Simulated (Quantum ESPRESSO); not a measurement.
# TlCl: valence-band photoemission, part 15 of 20

Aim: the valence spectrum of TlCl from He I to hard X-rays, and which orbitals make each feature.

Quantum ESPRESSO 7.5; DFT, PBE, plane waves, ultrasoft GBRV pseudopotentials, scalar-relativistic (the session's first sound run).

So far. Step 13 (With PBEsol: bands): At this level the gap is 1.94 eV on the path. Step 14 (A coarser DOS mesh: self-consistent run): The run ends at a pressure of 0.49 GPa.

The database entry behind the starting cell differs from later determinations by our own check (0.1 to 0.3 % short, probably kX units), so it need not match the best structure at ambient conditions.

**16. Projected DOS and spectra**

projwfc.x splits the states by atom and shell, which the spectra need, since each shell has its own cross section.

projwfc.in reads:

```
&projwfc
  prefix = 'pes'
  outdir = './tmp'
  filpdos = 'pes'
  ngauss = 0
  degauss = 0.00735
  DeltaE = 0.05
  Emin = -21.17
  Emax = 18.83
/
```

On the command line:

```console
> OMP_NUM_THREADS=1 mpirun -n 4 projwfc.x -nk 4 -in projwfc.in > projwfc.out
```

Output:

```text
[banner, memory and clock lines left out]
Program PROJWFC v.7.5 starts

          URL

     ./tmp/pes.save/

     IMPORTANT: XC functional enforced from input :
     Exchange-correlation= PBE
                           (   1   4   3   4   0   0   0)
     Any further DFT definition will be discarded
     Please, verify this is what you really want

     G-vector sticks info

     Check: negative core charge=   -0.000007

     negative rho (up, down):  6.769E-02 0.000E+00

     Gaussian broadening (read from input): ngauss,degauss=   0    0.007350

     Calling projwave ....

  Problem Sizes
  natomwfc =           13
  nbnd     =           18
  nkstot   =           20
  npwx     =         1647
  nkb      =           36

     Atomic states used for projection
     (read from pseudopotential files):

     state #   1: atom   1 (Tl ), wfc  1 (l=2 m= 1)
     state #   2: atom   1 (Tl ), wfc  1 (l=2 m= 2)
     state #   3: atom   1 (Tl ), wfc  1 (l=2 m= 3)
     state #   4: atom   1 (Tl ), wfc  1 (l=2 m= 4)
     state #   5: atom   1 (Tl ), wfc  1 (l=2 m= 5)
     state #   6: atom   1 (Tl ), wfc  2 (l=0 m= 1)
     state #   7: atom   1 (Tl ), wfc  3 (l=1 m= 1)
     state #   8: atom   1 (Tl ), wfc  3 (l=1 m= 2)
     state #   9: atom   1 (Tl ), wfc  3 (l=1 m= 3)
     state #  10: atom   2 (Cl ), wfc  1 (l=0 m= 1)
     state #  11: atom   2 (Cl ), wfc  2 (l=1 m= 1)
     state #  12: atom   2 (Cl ), wfc  2 (l=1 m= 2)
     state #  13: atom   2 (Cl ), wfc  2 (l=1 m= 3)

 k =   0.0000000000  0.0000000000  0.0000000000
==== e(   1) =    -8.39915 eV ====
     psi = 0.910*[#  10]+0.089*[#   6]
    |psi|^2 = 1.000
==== e(   2) =    -4.55603 eV ====
     psi = 0.500*[#   1]+0.500*[#   4]
    |psi|^2 = 1.000
==== e(   3) =    -4.55603 eV ====
     psi = 0.500*[#   1]+0.500*[#   4]
    |psi|^2 = 1.000
==== e(   4) =    -4.31113 eV ====
     psi = 0.333*[#   2]+0.333*[#   3]+0.333*[#   5]
    |psi|^2 = 1.000
==== e(   5) =    -4.31113 eV ====
     psi = 0.333*[#   2]+0.333*[#   3]+0.333*[#   5]
    |psi|^2 = 1.000
==== e(   6) =    -4.31113 eV ====
     psi = 0.333*[#   2]+0.333*[#   3]+0.333*[#   5]
    |psi|^2 = 1.000
==== e(   7) =     0.81999 eV ====
     psi = 0.910*[#   6]+0.089*[#  10]
    |psi|^2 = 0.999
==== e(   8) =     3.85476 eV ====
     psi = 0.310*[#  11]+0.310*[#  12]+0.310*[#  13]+0.023*[#   7]+0.023*[#   8]
          +0.023*[#   9]
    |psi|^2 = 0.999
==== e(   9) =     3.85476 eV ====
     psi = 0.310*[#  11]+0.310*[#  12]+0.310*[#  13]+0.023*[#   7]+0.023*[#   8]
          +0.023*[#   9]
    |psi|^2 = 0.999
==== e(  10) =     3.85476 eV ====
     psi = 0.310*[#  11]+0.310*[#  12]+0.310*[#  13]+0.023*[#   7]+0.023*[#   8]
          +0.023*[#   9]
    |psi|^2 = 0.999
==== e(  11) =    13.19697 eV ====

    |psi|^2 = 0.000
==== e(  12) =    13.19697 eV ====

    |psi|^2 = 0.000
==== e(  13) =    13.19839 eV ====
     psi = 0.309*[#   7]+0.309*[#   8]+0.309*[#   9]+0.023*[#  11]+0.023*[#  12]
          +0.023*[#  13]
    |psi|^2 = 0.995
==== e(  14) =    13.19839 eV ====
     psi = 0.309*[#   7]+0.309*[#   8]+0.309*[#   9]+0.023*[#  11]+0.023*[#  12]
          +0.023*[#  13]
    |psi|^2 = 0.995
==== e(  15) =    13.19839 eV ====
     psi = 0.309*[#   7]+0.309*[#   8]+0.309*[#   9]+0.023*[#  11]+0.023*[#  12]
          +0.023*[#  13]
    |psi|^2 = 0.995
==== e(  16) =    17.90232 eV ====

    |psi|^2 = 0.001
[...]
k =   0.0000000000  0.0000000000  0.1666666667
[...]
psi = 0.868*[#  10]+0.048*[#   6]+0.028*[#   7]+0.028*[#   8]+0.028*[#   9]

[...]
psi = 0.500*[#   1]+0.500*[#   4]
[...]
psi = 0.499*[#   1]+0.499*[#   4]
[...]
psi = 0.333*[#   2]+0.333*[#   3]+0.333*[#   5]
[...]
psi = 0.333*[#   2]+0.333*[#   3]+0.333*[#   5]
[...]
psi = 0.333*[#   2]+0.333*[#   3]+0.333*[#   5]
[...]
psi = 0.786*[#   6]+0.072*[#  10]+0.039*[#  11]+0.039*[#  12]+0.039*[#  13]
          +0.008*[#   7]+0.008*[#   8]+0.008*[#   9]
[...]
psi = 0.315*[#  11]+0.315*[#  12]+0.315*[#  13]+0.018*[#   7]+0.018*[#   8]
          +0.018*[#   9]
[...]
psi = 0.315*[#  11]+0.315*[#  12]+0.315*[#  13]+0.018*[#   7]+0.018*[#   8]
          +0.018*[#   9]
[...]
psi = 0.270*[#  11]+0.270*[#  12]+0.270*[#  13]+0.064*[#   6]+0.035*[#   7]
          +0.035*[#   8]+0.035*[#   9]+0.016*[#  10]
[...]
psi = 0.234*[#   7]+0.234*[#   8]+0.234*[#   9]+0.094*[#   6]+0.038*[#  10]
          +0.023*[#  11]+0.023*[#  12]+0.023*[#  13]
[...]
psi = 0.306*[#   7]+0.306*[#   8]+0.306*[#   9]+0.018*[#  11]+0.018*[#  12]
          +0.018*[#  13]
[...]
psi = 0.306*[#   7]+0.306*[#   8]+0.306*[#   9]+0.018*[#  11]+0.018*[#  12]
          +0.018*[#  13]
[...]
psi = 0.025*[#   7]+0.025*[#   8]+0.025*[#   9]+0.007*[#   6]+0.005*[#  10]

[...]
psi = 0.004*[#   7]+0.004*[#   8]+0.004*[#   9]+0.001*[#  10]
[...]
psi = 0.006*[#   7]+0.006*[#   8]+0.006*[#   9]
[...]
psi = 0.006*[#   7]+0.006*[#   8]+0.006*[#   9]
[...]
k =   0.0000000000  0.0000000000  0.3333333333
[...]
psi = 0.838*[#  10]+0.050*[#   7]+0.050*[#   8]+0.050*[#   9]+0.011*[#   6]

[...]
psi = 0.500*[#   1]+0.500*[#   4]
[...]
psi = 0.496*[#   1]+0.496*[#   4]+0.004*[#   6]
[...]
+0.001*[#  13]
[...]
+0.001*[#  13]
[...]
psi = 0.333*[#   2]+0.333*[#   3]+0.333*[#   5]
[...]
+0.004*[#   7]+0.004*[#   8]+0.004*[#   9]+0.003*[#   1]+0.003*[#   4]

[...]
+0.007*[#   9]+0.001*[#   2]+0.001*[#   3]+0.001*[#   5]
[...]
+0.007*[#   9]+0.001*[#   2]+0.001*[#   3]+0.001*[#   5]
[...]
+0.041*[#   8]+0.041*[#   9]+0.029*[#  10]
[...]
+0.022*[#  11]+0.022*[#  12]+0.022*[#  13]
[...]
+0.006*[#  13]
[...]
+0.006*[#  13]
[...]
psi = 0.005*[#   7]+0.005*[#   8]+0.005*[#   9]+0.003*[#  10]
[...]
psi = 0.014*[#   7]+0.014*[#   8]+0.014*[#   9]
[...]
k =   0.0000000000  0.0000000000 -0.5000000000
[...]
psi = 0.834*[#  10]+0.055*[#   7]+0.055*[#   8]+0.055*[#   9]
[...]
k =   0.1666666667  0.1666666667  0.3333333333
[...]
+0.001*[#   6]+0.001*[#   7]+0.001*[#   8]+0.001*[#   9]
[...]
psi = 0.331*[#   2]+0.331*[#   3]+0.331*[#   5]+0.003*[#  10]
[...]
+0.039*[#   8]+0.039*[#   9]+0.027*[#  10]+0.002*[#   1]+0.002*[#   4]

[...]
+0.013*[#   9]+0.002*[#   2]+0.002*[#   3]+0.002*[#   5]
[...]
psi = 0.266*[#   6]+0.243*[#  11]+0.243*[#  12]+0.243*[#  13]
[...]
k =   0.1666666667  0.1666666667 -0.5000000000
[...]
+0.003*[#   3]+0.003*[#   5]
[...]
psi = 0.500*[#   1]+0.500*[#   4]
[...]
psi = 0.330*[#   2]+0.330*[#   3]+0.330*[#   5]+0.010*[#  10]
[...]
+0.040*[#   8]+0.040*[#   9]+0.004*[#   1]+0.004*[#   4]
[...]
+0.054*[#   9]+0.022*[#  10]
[...]
+0.005*[#   8]+0.005*[#   9]
[...]
psi = 0.002*[#   7]+0.002*[#   8]+0.002*[#   9]+0.001*[#  10]
[...]
k =   0.1666666667  0.3333333333  0.3333333333
[...]
+0.002*[#  10]+0.001*[#  11]+0.001*[#  12]+0.001*[#  13]
[...]
+0.051*[#   8]+0.051*[#   9]+0.019*[#  10]
[...]
+0.064*[#   9]+0.001*[#   2]+0.001*[#   3]+0.001*[#   5]
[...]
+0.009*[#   9]+0.003*[#   6]+0.002*[#   2]+0.002*[#   3]+0.002*[#   5]
[...]
+0.010*[#   8]+0.010*[#   9]+0.001*[#  10]
[...]
+0.035*[#  12]+0.035*[#  13]+0.016*[#   6]
[...]
+0.017*[#  12]+0.017*[#  13]+0.015*[#  10]
[...]
psi = 0.002*[#   6]
[...]
k =   0.1666666667  0.3333333333 -0.5000000000
[...]
psi = 0.328*[#   2]+0.328*[#   3]+0.328*[#   5]+0.016*[#  10]
[...]
+0.054*[#   8]+0.054*[#   9]+0.002*[#   1]+0.002*[#   4]
[...]
+0.002*[#   9]+0.001*[#   2]+0.001*[#   3]+0.001*[#   5]
[...]
k =   0.1666666667 -0.5000000000 -0.5000000000
[...]
psi = 0.976*[#  10]+0.007*[#   2]+0.007*[#   3]+0.007*[#   5]
[...]
psi = 0.325*[#   2]+0.325*[#   3]+0.325*[#   5]+0.023*[#  10]
[...]
psi = 0.500*[#   1]+0.500*[#   4]
[...]
+0.079*[#   9]+0.001*[#   2]+0.001*[#   3]+0.001*[#   5]
[...]
+0.079*[#   9]+0.001*[#   2]+0.001*[#   3]+0.001*[#   5]
[...]
psi = 0.304*[#   7]+0.304*[#   8]+0.304*[#   9]+0.046*[#   6]
[...]
k =   0.3333333333  0.3333333333  0.3333333333
[...]
+0.003*[#  13]+0.002*[#   1]+0.002*[#   4]
[...]
+0.003*[#  13]+0.002*[#   1]+0.002*[#   4]
[...]
psi = 0.328*[#   2]+0.328*[#   3]+0.328*[#   5]+0.013*[#  10]
[...]
+0.061*[#   8]+0.061*[#   9]+0.011*[#  10]
[...]
+0.028*[#   9]+0.003*[#   2]+0.003*[#   3]+0.003*[#   5]
[...]
+0.028*[#   9]+0.003*[#   2]+0.003*[#   3]+0.003*[#   5]
[...]
+0.006*[#   8]+0.006*[#   9]
[...]
+0.044*[#  12]+0.044*[#  13]+0.025*[#  10]
[...]
+0.002*[#  13]+0.002*[#  10]
[...]
k =   0.3333333333  0.3333333333 -0.5000000000
[...]
+0.004*[#   3]+0.004*[#   5]
[...]
+0.001*[#  12]+0.001*[#  13]
[...]
psi = 0.499*[#   1]+0.499*[#   4]
[...]
psi = 0.499*[#   1]+0.499*[#   4]
[...]
+0.054*[#   8]+0.054*[#   9]+0.001*[#   2]+0.001*[#   3]+0.001*[#   5]

[...]
+0.053*[#   9]+0.005*[#  10]+0.002*[#   2]+0.002*[#   3]+0.002*[#   5]

[...]
+0.004*[#   8]+0.004*[#   9]+0.002*[#   2]+0.002*[#   3]+0.002*[#   5]

[...]
+0.052*[#  13]+0.012*[#  10]
[...]
+0.034*[#  12]+0.034*[#  13]
[...]
+0.003*[#  13]+0.001*[#  10]
[...]
psi = 0.001*[#   7]+0.001*[#   8]+0.001*[#   9]
[...]
k =   0.3333333333 -0.5000000000 -0.5000000000
[...]
psi = 0.990*[#  10]+0.003*[#   2]+0.003*[#   3]+0.003*[#   5]
[...]
+0.003*[#  12]+0.003*[#  13]
[...]
psi = 0.499*[#   1]+0.499*[#   4]
[...]
psi = 0.500*[#   1]+0.500*[#   4]
[...]
psi = 0.943*[#   6]+0.018*[#   7]+0.018*[#   8]+0.018*[#   9]
[...]
+0.037*[#   9]+0.003*[#   2]+0.003*[#   3]+0.003*[#   5]
[...]
+0.037*[#   9]+0.003*[#   2]+0.003*[#   3]+0.003*[#   5]
[...]
psi = 0.309*[#   7]+0.309*[#   8]+0.309*[#   9]+0.056*[#   6]
[...]
psi = 0.002*[#  11]+0.002*[#  12]+0.002*[#  13]
[...]
psi = 0.008*[#   7]+0.008*[#   8]+0.008*[#   9]+0.003*[#  11]+0.003*[#  12]
          +0.003*[#  13]
[...]
psi = 0.008*[#   7]+0.008*[#   8]+0.008*[#   9]+0.003*[#  11]+0.003*[#  12]
          +0.003*[#  13]
[...]
k =  -0.5000000000 -0.5000000000 -0.5000000000
[...]
psi = 0.999*[#  10]
[...]
psi = 0.329*[#   2]+0.329*[#   3]+0.329*[#   5]+0.004*[#  11]+0.004*[#  12]
          +0.004*[#  13]
[...]
psi = 0.329*[#   2]+0.329*[#   3]+0.329*[#   5]+0.004*[#  11]+0.004*[#  12]
          +0.004*[#  13]
[...]
psi = 0.329*[#   2]+0.329*[#   3]+0.329*[#   5]+0.004*[#  11]+0.004*[#  12]
          +0.004*[#  13]
[...]
psi = 0.500*[#   1]+0.500*[#   4]
[...]
psi = 0.500*[#   1]+0.500*[#   4]
[...]
psi = 1.000*[#   6]
[...]
psi = 0.327*[#  11]+0.327*[#  12]+0.327*[#  13]+0.004*[#   2]+0.004*[#   3]
          +0.004*[#   5]
[...]
psi = 0.327*[#  11]+0.327*[#  12]+0.327*[#  13]+0.004*[#   2]+0.004*[#   3]
          +0.004*[#   5]
[...]
psi = 0.327*[#  11]+0.327*[#  12]+0.327*[#  13]+0.004*[#   2]+0.004*[#   3]
          +0.004*[#   5]
[...]
==== e(  11) =     7.91995 eV ====
     psi = 0.329*[#   7]+0.329*[#   8]+0.329*[#   9]
    |psi|^2 = 0.987
==== e(  12) =     7.91995 eV ====
     psi = 0.329*[#   7]+0.329*[#   8]+0.329*[#   9]
    |psi|^2 = 0.987
==== e(  13) =     7.91995 eV ====
     psi = 0.329*[#   7]+0.329*[#   8]+0.329*[#   9]
    |psi|^2 = 0.987
==== e(  14) =    18.23589 eV ====
     psi = 0.002*[#  11]+0.002*[#  12]+0.002*[#  13]
    |psi|^2 = 0.006
==== e(  15) =    18.23589 eV ====
     psi = 0.002*[#  11]+0.002*[#  12]+0.002*[#  13]
    |psi|^2 = 0.006
==== e(  16) =    18.23589 eV ====
     psi = 0.002*[#  11]+0.002*[#  12]+0.002*[#  13]
    |psi|^2 = 0.006
==== e(  17) =    21.85128 eV ====

    |psi|^2 = 0.000
==== e(  18) =    21.85128 eV ====

    |psi|^2 = 0.000

Lowdin Charges:

     Atom #   1: total charge =  12.6846, s =  1.8538,
     Atom #   1: total charge =  12.6846, p =  0.8357, pz=  0.2786, px=  0.2786, py=  0.2786,
     Atom #   1: total charge =  12.6846, d =  9.9951, dz2=  1.9984, dxz=  1.9994, dyz=  1.9994, dx2-y2=  1.9984, dxy=  1.9994,
     Atom #   2: total charge =   7.2912, s =  1.8737,
     Atom #   2: total charge =   7.2912, p =  5.4175, pz=  1.8058, px=  1.8058, py=  1.8058,
     Atom #   2: total charge =   7.2912, d =  0.0000, dz2=  0.0000, dxz=  0.0000, dyz=  0.0000, dx2-y2=  0.0000, dxy=  0.0000,
     Spilling Parameter:   0.0012
```

Elapsed: 1.1 s, on 4 MPI ranks of Arm Neoverse V1, shared host; 4 s of CPU time.

Numbers from this step:

- gap from the DOS mesh: 2.083 eV

(Part 15 of 20 ends here.)

[Logs are printed without paths, hosts, clocks, repeated set-up lines and the standing remarks that a program may print on its own settings, such as how far it seeks lower states.]

[Hosts, paths, dates, database ids (printed as entryN), source tags and the programs' standing remarks are cut or masked in the printed files.]

[Maps of the electrostatic potential energy from the unnamed code leave out the sawtooth potential of an applied field or a dipole correction, so their vacuum need not be flat; work functions include it.]

[Peak lists hold at most the 14 tallest peaks of each spectrum; further lines can be left out.]
